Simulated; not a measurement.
# Constrained screening of the on-site repulsion U and Hund's J in the Sc t₂g + F p model of cubic ScF₃

## What is wanted

A model of ScF₃ that keeps the Sc t₂g and F p bands needs a repulsion U and a Hund exchange J for the metal shell. The shell is nominally empty in this wide-gap insulator, so the two numbers matter once electrons are put there by doping, defects or excitation, and through the covalent mixing with fluorine. The bare values are known from a first-principles calculation. This memo asks how far screening by transitions outside the model reduces them, and why J loses much less than U.

| quantity | symbol | value | unit | origin |
| --- | --- | --- | --- | --- |
| volume of the cell | V | 64.6 | Å³ | from the cell |
| valence electrons in the cell: 1 Sc × 3 + 3 F × 7 | N | 24 | – | counted from the periodic table |
| bare on-site repulsion, mean over the orbitals of the metal shell | V_0 | 16.67 | eV | computed [1] |
| bare Hund exchange | J_0 | 0.639 | eV | computed [1] |
| long-wave limit of the constrained inverse dielectric function | ε_r^-1(0) | 0.543 | – | computed [1] |

[1] Computed: unnamed code, constrained RPA on LDA, plane waves, PAW.

Constants: ħ^2/2m_0 = 3.81 eV Å²; e^2/4πε_0 = 14.4 eV Å; a_B = 0.52918 Å.

## From the screened interaction to one integral

Constrained RPA defines

U = ⟨φφ|εᵣ⁻¹v|φφ⟩

where v is the Coulomb interaction and εᵣ leaves out transitions inside the target bands. Here these include F p → Sc t₂g, which the model must treat itself.

The first approximation is a homogeneous medium, in which εᵣ depends on one wavenumber only. With e² short for e²/4πε₀ and f(q) the Fourier transform of the orbital density,

U = ∫ d³q/(2π)³ · (4πe²/q²) · |f(q)|²/εᵣ(q) = (2e²/π) ∫₀^∞ |f(q)|² εᵣ⁻¹(q) dq

The second approximation is a spherical Gaussian density, with |f(q)|² = exp(−σ²q²). Without screening the integral is √π/(2σ), so

V₀ = e²/(√π σ)

The width then follows from the bare repulsion:

σ = 14.400 eV Å / (√π × 16.67 eV) = 0.4874 Å

## Estimate 1: divide by the long-wave constant

If εᵣ kept its long-wave value at all q, it would come out of the integral:

εᵣ(0) = 1/0.543 = 1.84

U⁽⁰⁾ = V₀ εᵣ⁻¹(0) = 16.67 eV × 0.543 = 9.05 eV

Screening fades at short wavelengths, where εᵣ⁻¹(q) rises towards one. In a homogeneous medium U must therefore lie above this value.

## Estimate 2: let the screening fade with q

The third approximation is an interpolation for εᵣ(q) − 1 between three limits.

- At q → 0 it is εᵣ(0) − 1.
- For a slowly varying potential in an electron gas it is q_TF²/q², with q_TF² = 4πe² ∂n/∂μ = 4(3π²n)^(1/3)/(πa_B).
- At large q each electron responds as a free particle with excitation energy E = ħ²q²/2m₀. The density response is 2n/E per unit potential, which gives (4πe²/q²)(2n/E) = (ħωₚ/E)².

Adding the reciprocals gives

εᵣ(q) = 1 + [1/(εᵣ(0) − 1) + q²/q_TF² + (ħ²q²/2m₀ / ħωₚ)²]⁻¹

The inputs come from the mean valence density:

n = N/V = 24/64.60 Å³ = 0.3715 Å⁻³

ħωₚ = √(8πn · e² · ħ²/2m₀) = √(8π × 0.3715 × 14.400 × 3.8100) eV = 22.63 eV

q_TF = √(4 × (3π² × 0.3715)^(1/3) / (π × 0.52918)) Å⁻¹ = 2.313 Å⁻¹

At q = 2.25 Å⁻¹, for example,

εᵣ⁻¹ = 1/(1 + 1/[1/(1.84 − 1) + (2.25/2.313)² + (3.8100 × 2.25²/22.63)²]) = 0.741

The integral is done by the midpoint rule with steps of 0.5 Å⁻¹.

form factor and single-pole inverse dielectric function at the centres of intervals of 0.5 1/Å (from the two formulas):

| q (1/Å) | exp(−σ²q²) | 1/ε(q) | product |
| --- | --- | --- | --- |
| 0.25 | 0.985 | 0.546 | 0.538 |
| 0.75 | 0.875 | 0.566 | 0.495 |
| 1.25 | 0.690 | 0.608 | 0.419 |
| 1.75 | 0.483 | 0.670 | 0.324 |
| 2.25 | 0.300 | 0.741 | 0.223 |
| 2.75 | 0.166 | 0.809 | 0.134 |
| 3.25 | 0.0813 | 0.864 | 0.0703 |
| 3.75 | 0.0354 | 0.904 | 0.0320 |
| 4.25 | 0.0137 | 0.932 | 0.0128 |
| 4.75 | 0.00470 | 0.952 | 0.00448 |
| 5.25 | 0.00143 | 0.965 | 0.00138 |

The last column adds up to 2.25, so

U⁽¹⁾ = (2 × 14.400 eV Å/π) × 2.25 × 0.5 Å⁻¹ = 10.3 eV

Adding the second column in the same way returns V₀, which confirms that the step is fine enough.

## Why J is different

J has the same form as U, but the density φφ is replaced by the product φₐφ_b of two different orbitals. They are orthogonal, so this product carries no net charge and its form factor vanishes at q = 0, just where the medium screens best.

For a multipole of order l, the form factor starts as q^l. With the same Gaussian cut-off its square is q^(2l) exp(−σ²q²), which peaks where 2l/q = 2σ²q, that is, at q = √l/σ. The lowest case, l = 1, sets the scale:

q_J = 1/σ = 1/0.4874 Å = 2.05 Å⁻¹

Products of two d orbitals are even under inversion and contain only l = 2 and l = 4. As a rough stand-in, the screening is taken at 2q_J, the peak for l = 4:

J⁽¹⁾ = J₀/εᵣ(2q_J) = 0.639 eV / (1 + 1/[1/(1.84 − 1) + (2 × 2.05/2.313)² + (3.8100 × (2 × 2.05)²/22.63)²])

The first two terms in the bracket sum to 4.333 and the third is 8.010, which gives J⁽¹⁾ = 0.59 eV.

| step | symbol | value | unit |
| --- | --- | --- | --- |
| valence-electron density | n | 0.3715 | 1/Å³ |
| free-electron plasma energy | ħω_p | 22.63 | eV |
| width parameter of the orbital | σ | 0.4874 | Å |
| long-wave dielectric constant | ε_r(0) | 1.84 | – |
| simple division | U^(0) | 9.05 | eV |
| Thomas-Fermi wavenumber | q_TF | 2.313 | 1/Å |
| sum of the products | Σ | 2.25 | – |
| homogeneous model | U^(1) | 10.3 | eV |
| wavenumber at which q²exp(−σ²q²) peaks | q_J | 2.05 | 1/Å |
| J screened by the model at twice that wavenumber | J^(1) | 0.59 | eV |

## Against the full constrained RPA

The reference is a constrained-RPA calculation on LDA bands, not a measurement. The bare values and εᵣ⁻¹(0) come from the same calculation, so the comparison tests only the treatment of the screening in space.

| quantity | by hand | reference | unit | hand value less reference |
| --- | --- | --- | --- | --- |
| simple division, against the constrained-RPA U | 9.05 | 9.06 (a) | eV | −0.010 (−0.1 %) |
| homogeneous model, against the same | 10.3 | 9.06 (a) | eV | +1.24 (+13.7 %) |
| J, against the constrained-RPA J | 0.59 | 0.52 (a) | eV | +0.0700 (+13.5 %) |

(a) Full calculation, as in [1].

Simple division agrees very closely with the full U, but the agreement rests on a cancellation. The fading of screening with q, taken alone, raises U by more than 1 eV. Something must take that back, and no homogeneous medium with this εᵣ(0) can do so if its screening fades with q.

The medium is in fact uneven. The full calculation shows this on fluorine, where the p-shell repulsion falls to about half its bare value, a smaller fraction than εᵣ⁻¹(0); a homogeneous medium with fading screening would leave a larger one. That the same unevenness lowers U on Sc is argued here, not shown. ScF₃ is a perovskite with its large A site empty, and the model spreads the electrons over that void as well. The Sc orbital sits instead on the ion's inner shells, which N leaves out, and inside a cage of six fluoride ions, where density and polarisability are far above the cell's mean.

For J, much of the miss can be traced within the model to the chosen wavenumber. The l = 2 part carries the larger share of J in a d shell, and it peaks at √2/σ, where q² is half the value used. The three terms in the bracket then change from about 1.2 + 3.1 + 8.0 to about 1.2 + 1.6 + 2.0, and J falls to roughly 0.53 eV, close to the reference. An average that includes the less screened l = 4 part lies a little higher.

## The answer and its doubt

For this model, use U ≈ 9 eV and J ≈ 0.5 eV. Screening removes a little under half of the bare U but only about a fifth of J, because J involves no net charge for the long-wave response to act on.

LDA gaps are too small, which tends to make εᵣ(0) too large and U too low. A relative error of a tenth in εᵣ(0) − 1 shifts U by about 0.4 eV. The value is a static one, for energies well below the plasmon energy; above that, U rises towards V₀. It also belongs to this choice of orbitals and bands, and should not be carried over to a model with t₂g bands alone, where the F p → t₂g transitions screen as well.

To do better, repeat the constrained calculation on bands with a corrected gap. The measured refractive index can test the full dielectric constant of those bands, with the F p → t₂g transitions put back. For J, average εᵣ⁻¹(q) over the true form factors of the orbital products.

## Rule of thumb

In a wide-gap ionic crystal modelled with both metal d and anion p bands, divide the bare U by the constrained long-wave dielectric constant, and take only about a fifth off J.

One compound supports this, and for U it relies on two errors cancelling. It should fail where εᵣ(0) is large: V₀/εᵣ(0) then tends to zero, while the integral over q stays finite because short waves remain poorly screened.

Measured cost: 70 s on 4 threads of Arm Neoverse V2, shared host (SCF and constrained RPA, LDA, ScF3, 4 atoms, k-mesh 6×6×6, cutoff 420 eV, screening k-mesh 4×4×4).

[Starting structures of one or more of these runs were taken from the Crystallography Open Database.]
